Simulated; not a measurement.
## hypothetical CsCo2O2: parallel and opposed starts

Wanted: the moments of hypothetical CsCo2O2 and the energy of each order that was tried.

Program: an electronic-structure code. Level of theory: PBE with U = 3.5 eV on Co d; plane-wave spin-polarised DFT, collinear, default PAW files, relaxation of atoms and cell. Results are calculated unless marked as measured.

### 1. The starting structure

It takes space group I4/mmm (No. 139, tetragonal). Conventional cell: a = 3.690 Å, b = 3.690 Å, c = 14.439 Å, α = 90.00°, β = 90.00°, γ = 90.00°. Nearest to Cs lie 8 O at 3.45 Å and 4 Cs at 3.69 Å. Nearest to Co lie 4 O at 2.29 Å. Nearest to O lie 4 Co at 2.29 Å and 4 Cs at 3.45 Å. invented: CsCo2S2 (I4/mmm) with O for S. Farther neighbours and most contacts between anions are not listed.

### 2. Coarse relaxation

Lattice and positions are set free, within the symmetry that the program keeps.

File input.yaml:

```yaml
crystal:
  lattice:
    - [-1.844957, 1.844957, 7.219605]
    - [1.844957, -1.844957, 7.219605]
    - [1.844957, 1.844957, -7.219605]
  atoms:
    - { symbol: Cs, position: [0.0, 0.0, 0.0] }
    - { symbol: Co, position: [0.75, 0.25, 0.5], spin: 3.0 }
    - { symbol: Co, position: [0.25, 0.75, 0.5], spin: 3.0 }
    - { symbol: O, position: [0.34345614, 0.34345614, 0.0] }
    - { symbol: O, position: [0.65654386, 0.65654386, 0.0] }
magnetization:
  spin_polarized: true
kpoints:
  mp_grid: { grid: [8, 8, 8] }
hamiltonian:
  xc: pbe
  hubbard: { sites: [{ species: Co, l: d, u_eff: 3.5 }] }
scf:
  occupations: { method: fermi_dirac, width: 0.1 }
  lower_state_search: "off"
relax:
  adjacent_minimum: "off"
  f_tol: 0.05
  max_steps: 40
  cell: { stress_tol: 0.5 }
```

The run is started by

```
dft run input.yaml --threads 2 --pin off --max-ram 5120MiB --backend cpu --events-out ev --progress --plain --runs-dir out
```

Numbers of over 12 decimals in the logs are rounded to 6 here.

Log:

```text
basis.fft_grid_basis auto: the FFT boxes are laid along the combinations [[1, 0, 1], [0, 1, 1], [0, 0, 1]] of the cell's own vectors, 3.690, 3.690 and 7.677 Å long. The dense box has 25×25×54 points. Along the cell's own vectors, as sized, it would have 54×54×54, 4.67 times as many. Of the 16 symmetry operations that the crystal satisfies within crystal.symmetry.tolerance (time reversal apart; of a slab, those that k [...]
Cs: projections on atomic orbitals take those of the free atom [Kr 4d10] 5s2 5p6 6s1, of charge +0.00 (hamiltonian.pseudopotentials.projection_atoms); the dataset's partial waves leave at most 8.5e-6 of an orbital's norm unspanned inside its sphere
Co: projections on atomic orbitals take those of the free atom [Ne] 3s2 3p6 3d7 4s2, of charge +0.00 (hamiltonian.pseudopotentials.projection_atoms); the dataset's partial waves leave at most 1.4e-6 of an orbital's norm unspanned inside its sphere
O: projections on atomic orbitals take those of the free atom [He] 2s2 2p4, of charge +0.00 (hamiltonian.pseudopotentials.projection_atoms); the dataset's partial waves leave at most 1.9e-8 of an orbital's norm unspanned inside its sphere
Engine: dft, aarch64-unknown-linux-gnu
Pseudopotentials: kind: paw
Pseudopotential: Cs, paw, valence charge 9, recommended cutoff 420 eV (normal), Cs.paw
Pseudopotential: Co, paw, valence charge 17, recommended cutoff 420 eV (normal), Co.paw
Pseudopotential: O, paw, valence charge 6, recommended cutoff 420 eV (normal), O.paw
Functional definition: PBE
  parameter kappa = 0.804
  parameter beta = 0.066725
  exchange = pbe_x(kappa = kappa, mu = beta*pi^2/3)
  correlation = pbe_c(beta = beta)
Crystal: 5 atoms, lattice volume = 98.298 Å³
Basis set: ecut = 420 eV, 1917 PW (Γ), FFT grids on a1+a3, a2+a3, a3, exchange–correlation on 50×50×108 points (8 copies of the dense FFT grid, shifted against one another)
Bands: 37, of which v1, the nominal top of the filled ones, is band 28 counted from 1 (27 counted from 0)
Symmetry: 16 space group operations
Space group: I4/mmm (ITA 139), of the structure as read, at distance tolerance 4.6e-5 Å
Magnetic group: BNS 139.531 (UNI 1191), of the structure as read, at distance tolerance 4.6e-5 Å
k-points: 59 of 512
Non-local potential: Cs, projectors of the file, l = 0: 3, l = 1: 2, l = 2: 2, l = 3: 2
Non-local potential: Co, projectors of the file, l = 0: 3, l = 1: 2, l = 2: 3, l = 3: 1
Non-local potential: O, projectors of the file, l = 0: 2, l = 1: 2, l = 2: 1
PAW form: soft (Blöchl's): semilocal exchange-correlation on the pseudo side does not see the compensation charge
PAW one-centre angular grid: Cs, 194 points (default); XC on 64 Gauss nodes
PAW one-centre angular grid: Co, 590 points (default); XC on 64 Gauss nodes
PAW one-centre angular grid: O, 110 points (default); XC on 64 Gauss nodes
Initial density: superposition of atomic densities (chi_scale 0.1, normalization cell, long waves kept (reshape's long-wave potential 0.18 eV rms))
Starting moments: Σ|m| = 6 μB on 2 of 5 sites
Initial wavefunctions: pseudopotential atomic-orbital guess
Functional: x = pbe(κ = 0.804, μ = 0.219515), c = pbe(β = 0.066725)
SCF iter   1: F=—  HF=-17056.263517 eV  |F-HF|=—  |Δ(HF+E_count)|=         —  Δρ=2.58e-1 (↑8.26e-2 ↓2.58e-1)  dr2=9.45e1  dr2_m=1.12e1  M=2.960 μB ∫|m|=3.004 μB  β_m=0.30  ethr=3.10e-3  ⟨swp⟩=7.4  Hψ=18238  notcnv=0
preconditioner: auto → Kerker (q_TF=auto, 2.477 Å⁻¹)  [metal: Δε(μ)=0.004 eV  Ē_g=9.309 eV  σ=0.100 eV  W_gap=0.01  n_scr=24 (ndim 8)  ℏωp=22.8 eV  f_vac=0.010  D(μ)=3.77/eV (n_scr^D=34)]
spin=Collinear: Kerker preconditioning applied to the charge; magnetization (m = ρ↑ − ρ↓) channel mixes plain (no charge-response kernel on spin).
[...]
relax step   2: F+E_penalty+E_count = -17052.89894112 eV  Δ(F+E_penalty+E_count) = -5.252e-1 eV  max|allowed force component| = 9.465e-1 eV/Å  Δτ_max = 0.0676 Å  P = -4.868 GPa  Ω = 92.279 Å³  energy of the carried Pulay correction = +1.123e-2 eV  (10 SCF iters, dr2 threshold 5.00e-7 eV, accepted)
[...]
relax step   4: F+E_penalty+E_count = -17053.16602264 eV  Δ(F+E_penalty+E_count) = -1.914e-2 eV  max|allowed force component| = 1.033e-1 eV/Å  Δτ_max = 0.0226 Å  P = +0.356 GPa  Ω = 84.500 Å³  energy of the carried Pulay correction = +2.684e-2 eV  (9 SCF iters, dr2 threshold 5.00e-7 eV, accepted)
[...]
relax step   6: F+E_penalty+E_count = -17053.15764089 eV  Δ(F+E_penalty+E_count) = +1.087e-2 eV  max|allowed force component| = 1.784e-2 eV/Å  Δτ_max = 0.0000 Å  P = -0.115 GPa  Ω = 85.906 Å³  stress off target by 3.01e-1 GPa  SCF on the basis re-selected at this cell (its energy is not comparable with the rows above)  (9 SCF iters)
basis re-selected at this cell: Δ(F+E_penalty+E_count) = +1.087e-2 eV, ΔP = -0.166 GPa vs the last step (what re-selecting the basis moved, of the pressure what is left beyond the Pulay correction that the steps carried, after the strain that the cell walked since its last selection, with what the two solves' SCF thresholds leave and, on support functions, any second-order correction that the steps lacked; it is no measure of the basis error at this ecutwfc). The dense FFT grid was sized anew with the basis: this SCF ran on 25×25×48 points, the steps before it on 25×25×54, so part of this shift can come from that change (see relax.cell in the input reference). [rest of the remark cut]
SCF converged after 9 iterations
Magnetization: 5.1423 μB (30.0711 up, 24.9289 down)
Absolute magnetization: 5.2618 μB (∫|ρ↑−ρ↓|, with the PAW one-centre terms)
Spin contamination: 0.0814 ħ² per cell (⟨S²⟩ above its minimum at these occupations)
Per-site moments (μB) at R_I (Å): [(-0.00741592, 1.387096), (2.274978, 0.872260), (2.274978, 0.872260), (0.162157, 0.872260), (0.162157, 0.872260)]
Free energy (F): -17053.157641 eV
Harris-Foulkes:  -17053.157641 eV  (|F-HF|=3.46e-10)
Internal energy: -17053.095192 eV  (E = F + TS)
E sigma→0 (E₀):  -17053.126416 eV
Entropy (-TS):   -0.062449 eV (-12.490 meV/atom)
Fermi energy:    10.598746 eV
--- Per-component energies (eV) ---
  E_band       = -811.947657
  E_kinetic    = 1380.171670
  E_local      = -11391.950410  (includes V_loc(G=0)·N_el)
  E_nonlocal   = 1062.161930
  E_hartree    = 4980.769989
  E_xc         = -632.490472
  E_vxc        = -715.127327  (∫ρ·V_xc dr)
  E_hubbard    = 2.001087  (on-site DFT+U / exact-exchange correction)
  E_vhub       = -22.420813  (the Hubbard potential's part of the band-sum identity)
  E_paw        = -8424.495927  (= ΣΔE_a)
  E_vpaw       = -1086.330367  (= ΣTr[D̂ρ^β])
  E_aug_tail   = 0.004804  (compensation charges beyond the density's cutoff)
  E_ewald      = -4029.267864
  E_smearing   = -0.062449  (= −TS)
  E_closure    = 0.000000  (closes the sum)
  Σ components = -17053.157641   (vs F -17053.157641, Δ=0.00e0)
--- Forces (eV/Å), atoms counted from 1 ---
  atom   1  Cs    -0.00000000     0.00000000     0.00000000
  atom   2  Co     0.00000000     0.00000000     0.00000000
  atom   3  Co     0.00000000    -0.00000000     0.00000000
  atom   4  O     -0.00000000    -0.00000000    -0.01784213
  atom   5  O      0.00000000    -0.00000000     0.01784213
  max |Σ_I F_I| component: 1.95e-18 eV/Å
--- Stress (GPa, compression-positive) ---
       -0.021939       0.000000      -0.000000
       -0.000000      -0.021939      -0.000000
        0.000000       0.000000      -0.301234
  P = ⅓ Tr σ = -0.1150 GPa (-1.150 kbar)
Occupation matrices written to <dir>
--- Relaxed structure (5 steps of the walk, 5 accepted, 1 SCFs on fresh bases) ---
  F+E_penalty+E_count = -17053.15764089 eV   max|allowed force component| = 1.784e-2 eV/Å   (the final SCF, on the basis selected at the relaxed cell)
  cell:  # Å, volume = 85.9059 Å³
    - [-1.842263, 1.842263, 6.327901]
    - [1.842263, -1.842263, 6.327901]
    - [1.842263, 1.842263, -6.327901]
  atoms:
    - { symbol: Cs, position: [-1.9222364392254734e-19, -1.922236439225474e-19, 0] }
    - { symbol: Co, position: [0.75, 0.250000, 0.5] }
    - { symbol: Co, position: [0.250000, 0.75, 0.5] }
    - { symbol: O, position: [0.332019, 0.332019, 0] }
    - { symbol: O, position: [0.667981, 0.667981, 0] }
```

Run time: 69 s. Hardware: 2 threads of Arm Neoverse V2, shared host; peak memory 0.73 GiB; 2.2 min of CPU time.

Step by step:

| step | energy less that of the first step (eV) | largest force component (eV/Å) | pressure (GPa) | volume (Å³) |
| --- | --- | --- | --- | --- |
| 1 | 0.0000 | 1.5434 | -8.17 | 98.30 |
| 2 | -0.5252 | 0.9465 | -4.87 | 92.28 |
| 3 | -0.7731 | 0.0187 | 0.07 | 86.64 |
| 4 | -0.7923 | 0.1033 | 0.36 | 84.50 |
| 5 | -0.7948 | 0.0194 | 0.05 | 85.91 |
| 6* | -0.7839 | 0.0178 | -0.12 | 85.91 |

Relaxation steps marked * repeat the geometry before them on a plane-wave basis chosen anew for their cell, so energy and pressure can jump there.

The run keeps the 16 symmetry operations that it works with, so distortions that break them were not tested.

| cell as run | before | after | change |
| --- | --- | --- | --- |
| a (Å) | 7.677 | 6.843 | -10.9 % |
| b (Å) | 7.677 | 6.843 | -10.9 % |
| c (Å) | 7.677 | 6.843 | -10.9 % |
| α (°) | 152.19 | 148.77 | -2.2 % |
| β (°) | 152.19 | 148.77 | -2.2 % |
| γ (°) | 39.74 | 44.76 | +12.6 % |
| volume (Å³/atom) | 19.66 | 17.18 | -12.6 % |

The atoms that moved most (Å, as changes of fractional coordinates times the final cell):

| atom | dx | dy | dz | length |
| --- | --- | --- | --- | --- |
| O4 | 0.000 | 0.000 | -0.145 | 0.145 |
| O5 | 0.000 | 0.000 | 0.145 | 0.145 |

The relaxed structure:

```xyz
5
Lattice="-1.8423 1.8423 6.3279 1.8423 -1.8423 6.3279 1.8423 1.8423 -6.3279" Properties=species:S:1:pos:R:3 pbc="T T T"
Cs    0.0000    0.0000    0.0000
Co    0.0000    1.8423    3.1640
Co    1.8423    0.0000    3.1640
O     0.0000    0.0000    4.2020
O     0.0000    0.0000    8.4538
```

The relaxation ends with a largest force component of 0.018 eV/Å and a pressure of -0.12 GPa.

### 3. Relaxing the structure

This relaxation starts from the cell in which the run before ended, with a plane-wave basis chosen for that cell.

input.yaml, the sections that differ from step 2:

```yaml
crystal:
  lattice:
    - [-1.8422633, 1.8422633, 6.32790071]
    - [1.8422633, -1.8422633, 6.32790071]
    - [1.8422633, 1.8422633, -6.32790071]
  atoms:
    - { symbol: Cs, position: [0.0, 0.0, 0.0] }
    - { symbol: Co, position: [0.75, 0.25, 0.5], spin: 3.0 }
    - { symbol: Co, position: [0.25, 0.75, 0.5], spin: 3.0 }
    - { symbol: O, position: [0.33201893, 0.33201893, 0.0] }
    - { symbol: O, position: [0.66798107, 0.66798107, 0.0] }
kpoints:
  mp_grid: { grid: [10, 10, 10] }
relax:
  adjacent_minimum: "off"
  f_tol: 0.01
  max_steps: 60
  cell: {}
# magnetization, hamiltonian, scf: as in step 2
```

Log:

```text
[...]
Crystal: 5 atoms, lattice volume = 85.906 Å³
Basis set: ecut = 420 eV, 1705 PW (Γ), FFT grids on a1+a3, a2+a3, a3, exchange–correlation on 50×50×96 points (8 copies of the dense FFT grid, shifted against one another)
Bands: 37, of which v1, the nominal top of the filled ones, is band 28 counted from 1 (27 counted from 0)
Symmetry: 16 space group operations
[...]
k-points: 102 of 1000
[...]
Starting moments: Σ|m| = 6 μB on 2 of 5 sites
[...]
SCF iter   1: F=—  HF=-17055.467641 eV  |F-HF|=—  |Δ(HF+E_count)|=         —  Δρ=2.07e-1 (↑6.52e-2 ↓2.07e-1)  dr2=4.79e1  dr2_m=6.11e0  M=3.685 μB ∫|m|=3.715 μB  β_m=0.30  ethr=3.10e-3  ⟨swp⟩=7.2  Hψ=31182  notcnv=0
[...]
SCF iter  17: F=-17053.156856 eV  HF=-17053.156856 eV  |F-HF|=1.87e-9  |Δ(HF+E_count)|=   9.53e-8  Δρ=2.88e-6 (↑1.92e-6 ↓2.88e-6)  dr2=2.26e-8  dr2_m=4.40e-10  M=5.136 μB ∫|m|=5.260 μB  ethr=1.82e-10  ⟨swp⟩=4.0  Hψ=23301  notcnv=0
SCF 1 converged in 17 iterations: F = -17053.156856 eV  dr2 = 2.26e-8
[...]
relax step   1: F+E_penalty+E_count = -17053.15685586 eV  Δ(F+E_penalty+E_count) = +0.000e0 eV  max|allowed force component| = 1.901e-2 eV/Å  Δτ_max = 0.0000 Å  P = -0.148 GPa  Ω = 85.906 Å³  (17 SCF iters, dr2 threshold 1.00e-7 eV, accepted)
[...]
relax step   2: F+E_penalty+E_count = -17053.15768770 eV  Δ(F+E_penalty+E_count) = -8.318e-4 eV  max|allowed force component| = 2.012e-2 eV/Å  Δτ_max = 0.0016 Å  P = -0.060 GPa  Ω = 85.662 Å³  energy of the carried Pulay correction = +5.094e-4 eV  (7 SCF iters, dr2 threshold 3.00e-7 eV, accepted)
[...]
relax step   4: F+E_penalty+E_count = -17053.15723076 eV  Δ(F+E_penalty+E_count) = +5.856e-4 eV  max|allowed force component| = 4.354e-3 eV/Å  Δτ_max = 0.0000 Å  P = -0.004 GPa  Ω = 85.633 Å³  stress off target by 2.10e-2 GPa  SCF on the basis re-selected at this cell (its energy is not comparable with the rows above)  (7 SCF iters)
[...]
SCF converged after 7 iterations
Magnetization: 5.1328 μB (30.0664 up, 24.9336 down)
Absolute magnetization: 5.2537 μB (∫|ρ↑−ρ↓|, with the PAW one-centre terms)
[...]
Per-site moments (μB) at R_I (Å): [(-0.00770585, 1.385363), (2.271378, 0.871592), (2.271378, 0.871592), (0.161350, 0.871592), (0.161350, 0.871592)]
Free energy (F): -17053.157231 eV
[...]
Internal energy: -17053.094095 eV  (E = F + TS)
E sigma→0 (E₀):  -17053.125663 eV
Entropy (-TS):   -0.063136 eV (-12.627 meV/atom)
Fermi energy:    10.645063 eV
[...]
--- Forces (eV/Å), atoms counted from 1 ---
  atom   1  Cs     0.00000000     0.00000000     0.00000000
  atom   2  Co     0.00000000     0.00000000     0.00000000
  atom   3  Co     0.00000000     0.00000000     0.00000000
  atom   4  O      0.00000000    -0.00000000    -0.00435444
  atom   5  O      0.00000000     0.00000000     0.00435444
  max |Σ_I F_I| component: 8.67e-19 eV/Å
--- Stress (GPa, compression-positive) ---
        0.004692       0.000000       0.000000
       -0.000000       0.004692       0.000000
       -0.000000       0.000000      -0.020967
  P = ⅓ Tr σ = -0.0039 GPa (-0.039 kbar)
Occupation matrices written to <dir>
--- Relaxed structure (3 steps of the walk, 3 accepted, 1 SCFs on fresh bases) ---
[...]
cell:  # Å, volume = 85.6332 Å³
    - [-1.843124, 1.843124, 6.301925]
    - [1.843124, -1.843124, 6.301925]
    - [1.843124, 1.843124, -6.301925]
  atoms:
    - { symbol: Cs, position: [0, 0, 0] }
    - { symbol: Co, position: [0.75, 0.250000, 0.5] }
    - { symbol: Co, position: [0.250000, 0.75, 0.5] }
    - { symbol: O, position: [0.331973, 0.331973, 0] }
    - { symbol: O, position: [0.668027, 0.668027, 0] }
```

Wall time 67 s (2 threads); peak memory 0.9 GiB.

Step by step:

| step | energy less that of the first step (eV) | largest force component (eV/Å) | pressure (GPa) | volume (Å³) |
| --- | --- | --- | --- | --- |
| 1 | 0.0000 | 0.0190 | -0.15 | 85.91 |
| 2 | -0.0008 | 0.0201 | -0.06 | 85.66 |
| 3 | -0.0010 | 0.0044 | 0.01 | 85.63 |
| 4* | -0.0004 | 0.0044 | 0.00 | 85.63 |

Relaxation steps marked * repeat the geometry before them on a plane-wave basis chosen anew for their cell, so energy and pressure can jump there.

The run keeps the 16 symmetry operations that it works with, so distortions that break them were not tested.

| conventional cell, symmetrised | before | after | change |
| --- | --- | --- | --- |
| a (Å) | 3.685 | 3.686 | +0.0 % |
| b (Å) | 3.685 | 3.686 | +0.0 % |
| c (Å) | 12.656 | 12.604 | -0.4 % |
| volume (Å³/atom) | 17.18 | 17.13 | -0.3 % |

The cell shrank by 0.3 % in volume.

(Part 1 of 2 ends here.)

[Logs and program files are shortened in this print: banners, set-up blocks, solver, clock and traceback lines can be left out without a mark of their own.]

[Logs are printed without paths, hosts, clocks, repeated set-up lines and the standing remarks that a program may print on its own settings, such as how far it seeks lower states.]

[Hosts, paths, dates, database ids (printed as entryN), source tags and the programs' standing remarks are cut or masked in the printed files.]

[Where a cell is said to come from a database of computed structures, the database is the Materials Project.]
